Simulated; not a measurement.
Records of electronic-structure calculations.

```
! title: BeNi (Pm-3m): from the cell to its phonons
! method: DFT PBEsol, scalar-relativistic, plane waves, PAW
! program: unnamed code
! settings of one run: cutoff 420 eV, 16×16×16 k-mesh, 4×4×4 q-mesh, Methfessel-Paxton occupations, smearing width 0.15 eV
! cost: 4 runs, 3.4 min in all on 4 threads of Arm Neoverse V2, shared host (the runs of this entry)
! notes: This run has no spin polarisation, although Ni can carry a moment. With no gap, or one that is small against the smearing, the frequencies hang on the k mesh and the smearing, most of all near Kohn anomalies. The phonon runs are without spin polarisation, although Ni often carries a moment. These are harmonic frequencies at zero temperature: anharmonic shifts, linewidths and thermal expansion are left out.
! space group after relaxation (within 0.01 Å): Pm-3m
! volume per atom: 8.62 Å³
! electronic character: no gap on this mesh
! highest optical mode at the zone centre (no LO-TO term): 499 cm⁻¹
! lowest optical zone-centre mode: 499 cm⁻¹
! lowest mode on the q mesh (acoustic modes at Γ apart): 139 cm⁻¹
! highest frequency on the path or at a solved wavevector: 527 cm⁻¹
! zero-point energy per atom: 65.3 meV
! heat capacity at 300 K: 19.4 J/(mol atoms K)
! vibrational entropy at 300 K: 17.9 J/(mol atoms K)
! Debye temperature (second moment): 711 K
! imaginary modes on the 4×4×4 q mesh: none
CELL_PARAMETERS angstrom
2.58311 0.00000 0.00000
0.00000 2.58311 0.00000
0.00000 0.00000 2.58311
ATOMIC_POSITIONS crystal
Be 0.00000 0.00000 0.00000
Ni 0.50000 0.50000 0.50000
```

[Logs are printed without paths, hosts, clocks, repeated set-up lines and the standing remarks that a program may print on its own settings, such as how far it seeks lower states.]

[Hosts, paths, dates, database ids (printed as entryN), source tags and the programs' standing remarks are cut or masked in the printed files.]
